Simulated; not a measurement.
**The substitutional impurity Fe_Si in SiC (P6_3mc) at charge 0**

One charge state (0) of a substitutional impurity in SiC (P6_3mc), run in a cell of 108 host atoms with 1 Si taken out and 1 Fe put in.

Method: plane-wave PAW DFT, r2SCAN; relaxation and single points of a defect supercell.

## Step 1: The starting structure

The cell holds 108 atoms: 53 Si, 54 C and 1 Fe. Cell: a = 9.236 Å, b = 9.236 Å, c = 15.108 Å, α = 90.0°, β = 90.0°, γ = 120.0°. It derives from SiC (space group P6_3mc). Nearest the centre at fractional (0.667, 0.667, 0.500): Fe101 at 0.00 Å, C71 at 1.89 Å, C107 at 1.89 Å, C59 at 1.89 Å, C104 at 1.89 Å, Si77 at 3.08 Å, Si53 at 3.08 Å, Si5 at 3.08 Å.

The host's dielectric constants go in as inputs: (7.09, 7.09, 7.35) for the electrons alone, (10.43, 10.43, 10.95) with the ions, computed on the host (DFPT, PBEsol, on the r2SCAN cell), and a cell off the functional's own equilibrium shifts the ionic part.

The cell's shortest repeat is 9.2 Å.

The total moment is held at 2 μB.

## Step 2: Relaxing the atoms, r2SCAN

Each atom starts 0.05 Å or so off its site in a random direction: a symmetric start keeps its symmetry, and would miss off-centre moves and Jahn–Teller distortions. Forces are taken at one point at (¼, ¼, ¼). The moment is locked at 2 μB to get this spin state; other moments, where tried, are runs of their own.

The input, q0_M2.relax/input.yaml:

```yaml
crystal:
  lattice:
    - [3.07866498, 0.0, 0.0]
    - [-1.53933249, 2.66620208, 0.0]
    - [0.0, 0.0, 15.1078644]
  atoms:
    - { symbol: Si, position: [0.33333333, 0.66666667, 0.8329854] }
    - { symbol: Si, position: [0.66666667, 0.33333333, 0.3329854] }
    - { symbol: Si, position: [0.66666667, 0.33333333, 0.66650102] }
    - { symbol: Si, position: [0.33333333, 0.66666667, 0.16650102] }
    - { symbol: Si, position: [0.0, 0.0, 0.49972248] }
    - { symbol: Si, position: [0.0, 0.0, 0.99972248] }
    - { symbol: C, position: [0.0, 0.0, 0.87436694] }
    - { symbol: C, position: [0.0, 0.0, 0.37436694] }
    - { symbol: C, position: [0.33333333, 0.66666667, 0.70799668] }
    - { symbol: C, position: [0.66666667, 0.33333333, 0.20799668] }
    - { symbol: C, position: [0.66666667, 0.33333333, 0.54152848] }
    - { symbol: C, position: [0.33333333, 0.66666667, 0.04152848] }
  supercell: [3, 3, 1]
  defects: [{ substitution: { at: 100, symbol: Fe } }]
basis:
  ecutwfc: 500
  xc_grid: 2
hamiltonian:
  xc: r2scan
  pseudopotentials: { kind: paw, paw: { folder: soft_1 } }
kpoints:
  mp_grid: { grid: [1, 1, 1], shift: [0.25, 0.25, 0.25] }
magnetization:
  spin_polarized: true
  initial_magnetization: 2
  spin_locking: { lock_magnetization: hard }
scf:
  occupations: { method: fixed }
  max_iter: 80
output:
  forces: true
  charged_corrections:
    epsilon: [7.09, 7.09, 7.35]
    static_epsilon: [10.43, 10.43, 10.95]
relax:
  f_tol: 0.02
  max_steps: 80
  random_displacement: { amplitude: 0.05, seed: 9434 }
checkpoint:
  write: "../q0_M2.relax.run"
  compress: false
  write_wavefunctions: true
  write_every: 100000
```

The run is started by

```bash
$ dft run input.yaml --threads 4 --pin off --max-ram 15073MiB --backend cpu --events-out ev --progress --plain --runs-dir out
```

Numbers of over 12 decimals in the logs are rounded to 6 here.

The log of the run:

```text
[... repeated set-up lines and file paths are left out, and long positions are rounded to six places ...]
Warning: This run holds its total moment fixed (magnetization.spin_locking.lock_magnetization: hard) and mixes its density by anderson or broyden (scf.mixing.algorithm, typed or taken by auto). [...]
Engine: dft, aarch64-unknown-linux-gnu
Pseudopotentials: kind: paw
Pseudopotential: Si, paw, valence charge 4, recommended cutoff 500 eV (meta_gga), soft_1/Si.paw
Pseudopotential: C, paw, valence charge 4, recommended cutoff 500 eV (meta_gga), soft_1/C.paw
Pseudopotential: Fe, paw, valence charge 16, recommended cutoff 500 eV (meta_gga), soft_1/Fe.paw
Functional definition: r2SCAN
  parameter k0 = 0.174
  parameter k1 = 0.065
  parameter a1 = 4.9479
  exchange = r2scan_x(k0 = k0, k1 = k1, a1 = a1)
  correlation = r2scan_c
Crystal: 108 atoms, lattice volume = 1116.095 Å³
Basis set: ecut = 500 eV, 28399 PW (Γ), exchange–correlation on 144×144×240 points (8 copies of the dense FFT grid, shifted against one another)
Bands: 331, of which v1, the nominal top of the filled ones, is band 222 counted from 1 (221 counted from 0)
Symmetry: 1 space group operations
k-points: 1
Non-local potential: Si, projectors of the file, l = 0: 2, l = 1: 2, l = 2: 1
Non-local potential: C, projectors of the file, l = 0: 2, l = 1: 2, l = 2: 1
Non-local potential: Fe, projectors of the file, l = 0: 3, l = 1: 2, l = 2: 3, l = 3: 1
PAW form: soft (Blöchl's): semilocal exchange-correlation on the pseudo side does not see the compensation charge
PAW frozen core: Si, regenerated for the run's functional (the file was generated under x = pbe(κ = 0.804, μ = 0.219515), c = pbe(β = 0.066725))
PAW frozen core: C, regenerated for the run's functional (the file was generated under x = pbe(κ = 0.804, μ = 0.219515), c = pbe(β = 0.066725))
PAW frozen core: Fe, regenerated for the run's functional (the file was generated under x = pbe(κ = 0.804, μ = 0.219515), c = pbe(β = 0.066725))
PAW one-centre angular grid: Si, 302 points (default); XC on 160 Gauss nodes
PAW one-centre angular grid: C, 302 points (default); XC on 219 of its mesh's 2255 points in the sphere
PAW one-centre angular grid: Fe, 590 points (default); XC on 160 Gauss nodes
Initial density: superposition of atomic densities (chi_scale 0.1, normalization cell, long waves kept (reshape's long-wave potential 0.33 eV rms))
Starting moments: Σ|m| = 2 μB on 108 of 108 sites
Initial wavefunctions: pseudopotential atomic-orbital guess
Functional: x = r2scan, c = r2scan; τ floored in thin density (d = 2e-4 eV/Å³)
SCF iter   1: F=—  HF=-52049.339909 eV  |F-HF|=—  |Δ(HF+E_count)|=         —  Δρ=7.67e-2 (↑7.67e-2 ↓7.31e-2)  dr2=3.32e2  dr2_τ=7.25e0  dr2_m=2.81e-1  M=2.000 μB ∫|m|=2.009 μB  β_m=1.20  ethr=3.10e-3  ⟨swp⟩=4.0  Hψ=2234  notcnv=0  defer=212
preconditioner: auto → Resta (q_TF=auto, 2.340 Å⁻¹)  ε∞=4.0  [insulator: Δε(μ)=0.090 eV  Ē_g=13.507 eV  n_scr=244 (ndim 8)  ℏωp=23.2 eV  f_vac=0.000  ε∞_Penn≈4.0]
spin=Collinear: Resta preconditioning applied to the charge; magnetization (m = ρ↑ − ρ↓) channel mixes plain (no charge-response kernel on spin).
SCF iter   2: F=—  HF=-51995.651753 eV  |F-HF|=—  |Δ(HF+E_count)|=    5.37e1  Δρ=6.09e-2 (↑5.29e-2 ↓6.09e-2)  dr2=1.61e2  dr2_τ=6.15e-1  dr2_m=5.55e-1  M=2.000 μB ∫|m|=2.186 μB  β_m=1.20  ethr=3.10e-3  ⟨swp⟩=4.0  Hψ=1162  notcnv=0  defer=208  κ⁻¹=1.0e0(r=1)
SCF iter   3: F=—  HF=-51983.263981 eV  |F-HF|=—  |Δ(HF+E_count)|=    1.24e1  Δρ=4.88e-2 (↑4.02e-2 ↓4.88e-2)  dr2=1.10e2  dr2_τ=3.13e-1  dr2_m=5.46e-1  M=2.000 μB ∫|m|=2.073 μB  β_m=1.20  ethr=3.10e-3  ⟨swp⟩=4.0  Hψ=1361  notcnv=0  defer=212  κ⁻¹=1.3e-1(r=2)
SCF iter   4: F=—  HF=-51973.508563 eV  |F-HF|=—  |Δ(HF+E_count)|=    9.76e0  Δρ=2.01e-2 (↑1.49e-2 ↓2.01e-2)  dr2=6.61e0  dr2_τ=4.17e-2  dr2_m=9.24e-1  M=2.000 μB ∫|m|=2.297 μB  β_m=1.20  ethr=3.10e-3  ⟨swp⟩=3.5  Hψ=1153  notcnv=0  defer=210  κ⁻¹=1.1e-2(r=3)
SCF iter   5: F=—  HF=-51973.716573 eV  |F-HF|=—  |Δ(HF+E_count)|=   2.08e-1  Δρ=1.01e-2 (↑1.01e-2 ↓1.00e-2)  dr2=2.56e0  dr2_τ=1.61e-2  dr2_m=3.77e-3  M=2.000 μB ∫|m|=2.217 μB  β_m=1.20  ethr=1.49e-3  ⟨swp⟩=2.0  Hψ=1128  notcnv=0  defer=212  κ⁻¹=1.8e-3(r=4)
SCF iter   6: F=—  HF=-51974.626083 eV  |F-HF|=—  |Δ(HF+E_count)|=   9.10e-1  Δρ=4.57e-3 (↑4.57e-3 ↓4.57e-3)  dr2=5.44e-1  dr2_τ=3.97e-3  dr2_m=4.26e-3  M=2.000 μB ∫|m|=2.291 μB  β_m=1.20  ethr=5.77e-4  ⟨swp⟩=2.0  Hψ=909  notcnv=0  defer=212  κ⁻¹=5.8e-4(r=5)
SCF iter   7: F=—  HF=-51974.969715 eV  |F-HF|=—  |Δ(HF+E_count)|=   3.44e-1  Δρ=1.51e-3 (↑1.28e-3 ↓1.51e-3)  dr2=4.25e-2  dr2_τ=5.83e-4  dr2_m=8.51e-4  M=2.000 μB ∫|m|=2.400 μB  β_m=1.20  ethr=1.23e-4  ⟨swp⟩=2.5  Hψ=1018  notcnv=0  defer=214  κ⁻¹=2.0e-5(r=6)
SCF iter   8: F=—  HF=-51975.007768 eV  |F-HF|=—  |Δ(HF+E_count)|=   3.81e-2  Δρ=9.79e-4 (↑8.11e-4 ↓9.79e-4)  dr2=1.50e-2  dr2_τ=2.16e-4  dr2_m=1.97e-3  M=2.000 μB ∫|m|=2.442 μB  β_m=1.20  ethr=9.57e-6  ⟨swp⟩=3.0  Hψ=1021  notcnv=0  defer=214  κ⁻¹=1.1e-5(r=7)
SCF iter   9: F=—  HF=-51975.030636 eV  |F-HF|=—  |Δ(HF+E_count)|=   2.29e-2  Δρ=4.22e-4 (↑4.22e-4 ↓4.02e-4)  dr2=2.60e-3  dr2_τ=3.84e-5  dr2_m=5.63e-4  M=2.000 μB ∫|m|=2.505 μB  β_m=1.20  ethr=3.37e-6  ⟨swp⟩=3.0  Hψ=912  notcnv=0  defer=214  κ⁻¹=1.4e-6(r=8)
SCF iter  10: F=—  HF=-51975.036954 eV  |F-HF|=—  |Δ(HF+E_count)|=   6.32e-3  Δρ=2.50e-4 (↑2.40e-4 ↓2.50e-4)  dr2=6.75e-4  dr2_τ=1.19e-5  dr2_m=1.98e-4  M=2.000 μB ∫|m|=2.536 μB  β_m=1.20  ethr=5.85e-7  ⟨swp⟩=2.5  Hψ=909  notcnv=0  defer=213  κ⁻¹=8.6e-7(r=8)
SCF iter  11: F=—  HF=-51975.041621 eV  |F-HF|=—  |Δ(HF+E_count)|=   4.67e-3  Δρ=1.98e-4 (↑1.33e-4 ↓1.98e-4)  dr2=2.41e-4  dr2_τ=4.71e-6  dr2_m=1.16e-4  M=2.000 μB ∫|m|=2.571 μB  β_m=1.20  ethr=1.52e-7  ⟨swp⟩=3.0  Hψ=922  notcnv=0  defer=214  κ⁻¹=8.0e-7(r=8)
SCF iter  12: F=—  HF=-51975.042933 eV  |F-HF|=—  |Δ(HF+E_count)|=   1.31e-3  Δρ=1.85e-4 (↑1.09e-4 ↓1.85e-4)  dr2=2.40e-4  dr2_τ=3.09e-6  dr2_m=6.40e-5  M=2.000 μB ∫|m|=2.586 μB  β_m=1.20  ethr=5.42e-8  ⟨swp⟩=2.5  Hψ=909  notcnv=0  defer=214  κ⁻¹=2.8e-6(r=8)
SCF iter  13: F=—  HF=-51975.043519 eV  |F-HF|=—  |Δ(HF+E_count)|=   5.87e-4  Δρ=1.52e-4 (↑9.85e-5 ↓1.52e-4)  dr2=1.66e-4  dr2_τ=2.06e-6  dr2_m=3.68e-5  M=2.000 μB ∫|m|=2.594 μB  β_m=1.20  ethr=5.41e-8  ⟨swp⟩=2.0  Hψ=906  notcnv=0  defer=214  κ⁻¹=3.6e-6(r=8)
SCF iter  14: F=—  HF=-51975.044603 eV  |F-HF|=—  |Δ(HF+E_count)|=   1.08e-3  Δρ=6.03e-5 (↑4.72e-5 ↓6.03e-5)  dr2=3.87e-5  dr2_τ=4.97e-7  dr2_m=2.19e-6  M=2.000 μB ∫|m|=2.618 μB  β_m=1.20  ethr=3.73e-8  ⟨swp⟩=3.0  Hψ=1350  notcnv=0  defer=214  κ⁻¹=3.8e-6(r=8)
[...]
SCF iter   4: F=—  HF=-51978.662794 eV  |F-HF|=—  |Δ(HF+E_count)|=   1.22e-5  Δρ=8.42e-5 (↑8.42e-5 ↓8.17e-5)  dr2=1.87e-4  dr2_τ=1.98e-6  dr2_m=7.03e-7  M=2.000 μB ∫|m|=2.757 μB  β_m=1.20  ethr=9.82e-8  ⟨swp⟩=2.0  Hψ=908  notcnv=0  defer=204  κ⁻¹=4.5e-2(r=3)
SCF iter   5: F=—  HF=-51978.662838 eV  |F-HF|=—  |Δ(HF+E_count)|=   4.39e-5  Δρ=3.11e-5 (↑3.00e-5 ↓3.11e-5)  dr2=2.52e-5  dr2_τ=2.62e-7  dr2_m=3.93e-7  M=2.000 μB ∫|m|=2.757 μB  β_m=1.20  ethr=4.21e-8  ⟨swp⟩=2.0  Hψ=905  notcnv=0  defer=204  κ⁻¹=4.8e-3(r=4)
SCF iter   6: F=—  HF=-51978.662372 eV  |F-HF|=—  |Δ(HF+E_count)|=   4.66e-4  Δρ=1.53e-5 (↑1.48e-5 ↓1.53e-5)  dr2=6.03e-6  dr2_τ=4.87e-8  dr2_m=9.20e-8  M=2.000 μB ∫|m|=2.757 μB  β_m=1.20  ethr=5.68e-9  ⟨swp⟩=2.0  Hψ=904  notcnv=0  defer=202  κ⁻¹=1.3e-3(r=5)
SCF iter   7: F=—  HF=-51978.662375 eV  |F-HF|=—  |Δ(HF+E_count)|=   2.97e-6  Δρ=7.66e-6 (↑6.84e-6 ↓7.66e-6)  dr2=1.11e-6  dr2_τ=1.17e-8  dr2_m=2.84e-8  M=2.000 μB ∫|m|=2.758 μB  β_m=1.20  ethr=1.36e-9  ⟨swp⟩=2.0  Hψ=904  notcnv=0  defer=202  κ⁻¹=6.6e-5(r=6)
SCF iter   8: F=—  HF=-51978.662376 eV  |F-HF|=—  |Δ(HF+E_count)|=   7.92e-7  Δρ=4.53e-6 (↑3.39e-6 ↓4.53e-6)  dr2=2.65e-7  dr2_τ=4.29e-9  dr2_m=1.06e-8  M=2.000 μB ∫|m|=2.758 μB  β_m=1.20  ethr=2.50e-10  ⟨swp⟩=2.0  Hψ=904  notcnv=0  defer=202  κ⁻¹=2.2e-5(r=7)
SCF iter   9: F=—  HF=-51978.662377 eV  |F-HF|=—  |Δ(HF+E_count)|=   4.71e-7  Δρ=3.13e-6 (↑1.70e-6 ↓3.13e-6)  dr2=8.48e-8  dr2_τ=1.45e-9  dr2_m=7.22e-9  M=2.000 μB ∫|m|=2.758 μB  β_m=1.20  ethr=2.25e-11  ⟨swp⟩=4.5  Hψ=1908  notcnv=0  κ⁻¹=4.4e-6(r=8)
SCF iter  10: F=—  HF=-51978.662377 eV  |F-HF|=—  |Δ(HF+E_count)|=   2.09e-7  Δρ=2.50e-6 (↑1.25e-6 ↓2.50e-6)  dr2=4.47e-8  dr2_τ=7.88e-10  dr2_m=6.00e-9  M=2.000 μB ∫|m|=2.758 μB  β_m=1.20  ethr=1.91e-11  ⟨swp⟩=4.0  Hψ=1561  notcnv=0  κ⁻¹=6.6e-6(r=8)
SCF iter  11: F=-51978.662377 eV  HF=-51978.662377 eV  |F-HF|=1.20e-7  |Δ(HF+E_count)|=   2.76e-7  Δρ=1.51e-6 (↑7.18e-7 ↓1.51e-6)  dr2=1.39e-8  dr2_τ=2.60e-10  dr2_m=3.26e-9  M=2.000 μB ∫|m|=2.758 μB  ethr=1.01e-11  ⟨swp⟩=4.5  Hψ=1775  notcnv=0
SCF 7 converged in 11 iterations: F = -51978.662377 eV  dr2 = 1.39e-8
relax step   7: F+E_penalty+E_count = -51978.66237724 eV  Δ(F+E_penalty+E_count) = -1.024e-3 eV  max|allowed force component| = 1.689e-2 eV/Å  Δτ_max = 0.0078 Å  (11 SCF iters, accepted)
NSCF: frozen V_eff on 1 k-points
the band table was solved once a step of the walk had ended and its energy, with any forces and stress, was formed, with the checks that follow a solve (3456 applications of the Hamiltonian). They found nothing against the state; [...]
iter 1 solved again at ethr=3.12e-12 eV; its pass at ethr=3.10e-3 eV (dr2=1.38e-8 eV) is discarded
SCF iter   1: F=—  HF=-51978.662377 eV  |F-HF|=—  |Δ(HF+E_count)|=         —  Δρ=1.51e-6 (↑7.18e-7 ↓1.51e-6)  dr2=1.39e-8  dr2_τ=2.60e-10  dr2_m=3.26e-9  M=2.000 μB ∫|m|=2.758 μB  β_m=1.20  ethr=3.12e-12  ⟨swp⟩=2.0  Hψ=1842  notcnv=0
SCF iter   2: F=-51978.662377 eV  HF=-51978.662377 eV  |F-HF|=1.04e-7  |Δ(HF+E_count)|=   4.98e-8  Δρ=1.43e-6 (↑5.80e-7 ↓1.43e-6)  dr2=1.11e-8  dr2_τ=2.01e-10  dr2_m=2.87e-9  M=2.000 μB ∫|m|=2.758 μB  ethr=3.12e-12  ⟨swp⟩=3.5  Hψ=1559  notcnv=0
SCF 8 converged in 2 iterations: F = -51978.662377 eV  dr2 = 1.11e-8
NSCF: frozen V_eff on 1 k-points
the band table was solved once a step of the walk had ended and its energy, with any forces and stress, was formed, with the checks that follow a solve (2134 applications of the Hamiltonian). They found nothing against the state; [...]
SCF converged after 2 iterations
Stability not checked: this state was not tested for a lower state beside it, because the mixer in use, unlike msr1, does not test its closes by its own steps (another_mixer; see scf.mixing.algorithm and scf.lower_state_search)
Magnetization: 2.0000 μB (223.0000 up, 221.0000 down)
Absolute magnetization: 2.7654 μB (∫|ρ↑−ρ↓|, with the PAW one-centre terms)
Spin contamination: 0.1711 ħ² per cell (⟨S²⟩ above its minimum at these occupations)
Per-site moments (μB) at R_I (Å): [(-6.420397029506433e-6, 0.776448), (7.010861799315901e-5, 0.775738), (-0.000152951, 0.776248), [... 105 left out ...]
Free energy (F): -51978.662377 eV
Harris-Foulkes:  -51978.662377 eV  (|F-HF|=1.04e-7)
Internal energy: -51978.662377 eV  (E = F + TS)
E sigma→0 (E₀):  -51978.662377 eV
Fermi energy:    10.228677 (↑ 10.189206, ↓ 10.228677) eV
--- Per-component energies (eV) ---
  E_band       = 1001.145156
  E_kinetic    = 7492.874864
  E_local      = -9317.748418  (includes V_loc(G=0)·N_el)
  E_nonlocal   = 2651.382447
  E_hartree    = 3591.510197
  E_xc         = -5528.581531
  E_vxc        = -6464.542507  (∫ρ·V_xc dr)
  E_paw        = -34349.122165  (= ΣΔE_a)
  E_vpaw       = -848.771958  (= ΣTr[D̂ρ^β])
  E_aug_tail   = -0.000412  (compensation charges beyond the density's cutoff)
  E_vtau       = 304.929741  (kinetic-family band-sum trace: ∫τ·v_τ [+ j·A + Jᵃ·Aᵃ] dr)
  E_ewald      = -16513.299140
  E_core_change = -5.678218  (= ΣΔE_core)
  E_smearing   = -0.000000  (= −TS)
  E_closure    = 0.000000  (closes the sum)
  Σ components = -51978.662377   (vs F -51978.662377, Δ=0.00e0)
--- Forces (eV/Å), atoms counted from 1 ---
  atom   1  Si    -0.00159350    -0.00357618     0.00161488
  atom   2  Si     0.00390010    -0.00237503    -0.00631198
  [... 2 atoms left out ...]
  atom   5  Si     0.00225212     0.01018921    -0.00360583
  [... 47 atoms left out ...]
  atom  53  Si    -0.01688764    -0.00253864    -0.00429523
  [... 5 atoms left out ...]
  atom  59  C      0.00455007     0.00430439     0.00638824
  [... 5 atoms left out ...]
  atom  65  Si    -0.00502195    -0.00719109    -0.00280409
  [... 5 atoms left out ...]
  atom  71  C      0.00585993     0.00072863    -0.00524385
  [... 5 atoms left out ...]
  atom  77  Si    -0.00076011     0.01029089    -0.00122789
  [... 11 atoms left out ...]
  atom  89  Si     0.01125191    -0.00310636     0.00241993
  [... 11 atoms left out ...]
  atom 101  Fe    -0.00532888    -0.01209826     0.00836365
  [... 2 atoms left out ...]
  atom 104  C     -0.00007471     0.01556178    -0.01423886
  [... 2 atoms left out ...]
  atom 107  C     -0.01113986    -0.00126035    -0.00464925
  [... 1 atom left out ...]
  max |Σ_I F_I| component: 9.99e-2 eV/Å
--- Band table (eV) ---
  k-point 0 ↑: bands = ["-81.8284", "-47.4244", "-46.0925", "-46.0841", [... 323 left out ...] "18.1416", "18.1895", "18.2180", "18.2436"]
  k-point 0 ↓: bands = ["-78.8726", "-43.9333", "-43.5993", "-43.3752", [... 323 left out ...] "18.1527", "18.1950", "18.2285", "18.2474"]
--- Relaxed structure (7 steps of the walk, 6 accepted, 0 SCFs on fresh bases) ---
  F+E_penalty+E_count = -51978.66237724 eV   max|allowed force component| = 1.689e-2 eV/Å
  atoms:
    - { symbol: Si, position: [0.112208, 0.222459, 0.832974] }
    - { symbol: Si, position: [0.221906, 0.111886, 0.332957] }
    [... 2 atoms left out ...]
    - { symbol: Si, position: [0.001142, 0.001732, 0.500130] }
    [... 47 atoms left out ...]
    - { symbol: Si, position: [0.333010, 0.333485, 0.499792] }
    [... 5 atoms left out ...]
    - { symbol: C, position: [0.550520, 0.438834, 0.541716] }
    [... 5 atoms left out ...]
    - { symbol: Si, position: [0.332150, 0.665643, 0.499316] }
    [... 5 atoms left out ...]
    - { symbol: C, position: [0.554313, 0.780846, 0.541408] }
    [... 5 atoms left out ...]
    - { symbol: Si, position: [0.669124, 0.002730, 0.499344] }
    [... 11 atoms left out ...]
    - { symbol: Si, position: [0.666473, 0.334847, 0.499187] }
    [... 11 atoms left out ...]
    - { symbol: Fe, position: [0.667885, 0.668132, 0.500519] }
    [... 2 atoms left out ...]
    - { symbol: C, position: [0.665181, 0.666993, 0.373099] }
    [... 2 atoms left out ...]
    - { symbol: C, position: [0.896684, 0.784932, 0.542624] }
    [... 1 atom left out ...]
```

Elapsed: 11 min, on 4 threads of Arm Neoverse V2, shared host; peak memory 5.4 GiB; 45 min of CPU time.

Relaxation path:

```
step  energy less that of the first step (eV)  largest force component (eV/Å)
   1                                   0.0000                          2.5192
   2                                  -2.7078                          1.3305
   3                                  -3.2177                          1.5957
   4                                  -3.5929                          0.3523
   5                                  -3.5810                          0.7327
   6                                  -3.6165                          0.0612
   7                                  -3.6176                          0.0169
```

Relaxation step 5 was tried and not accepted.

The atoms that moved most (Å, from the sites as typed, ahead of the random displacement, the mean shift of all atoms taken out):

```
atom      dx      dy      dz  length
C107   0.038   0.052   0.015   0.066
 C59  -0.022  -0.050   0.001   0.055
 C71  -0.027   0.019  -0.004   0.033
C104  -0.016  -0.003  -0.021   0.027
Si50  -0.019  -0.012   0.008   0.024
Si62  -0.020   0.008   0.007   0.022
Si98  -0.005   0.015   0.015   0.021
Si77   0.009   0.016  -0.008   0.020
```

The largest force component ends at 0.0169 eV/Å, within the tolerance of 0.02 eV/Å. The energy fell by 3.62 eV, counted from the randomly displaced start.

Neighbours of Fe101 at the end:

```csv
atom,distance (Å)
C71,1.912
C104,1.925
C59,1.937
C107,1.938
Si29,3.064
Si63,3.070
Si89,3.072
Si51,3.072
Si99,3.074
Si98,3.078
Si5,3.080
Si77,3.085
Si65,3.089
Si53,3.092
Si50,3.095
Si62,3.097
```

(Part 1 of 2 ends here.)

[Logs are printed without paths, hosts, clocks, repeated set-up lines and the standing remarks that a program may print on its own settings, such as how far it seeks lower states.]

[Hosts, paths, dates, database ids (printed as entryN), source tags and the programs' standing remarks are cut or masked in the printed files.]

[A defect's name tells the site on which it was built; relaxed atoms can leave that site.]

[For some hosts the program warned that the k-mesh of the response run may be too coarse for force constants and the static dielectric constant; such warnings are not shown here.]
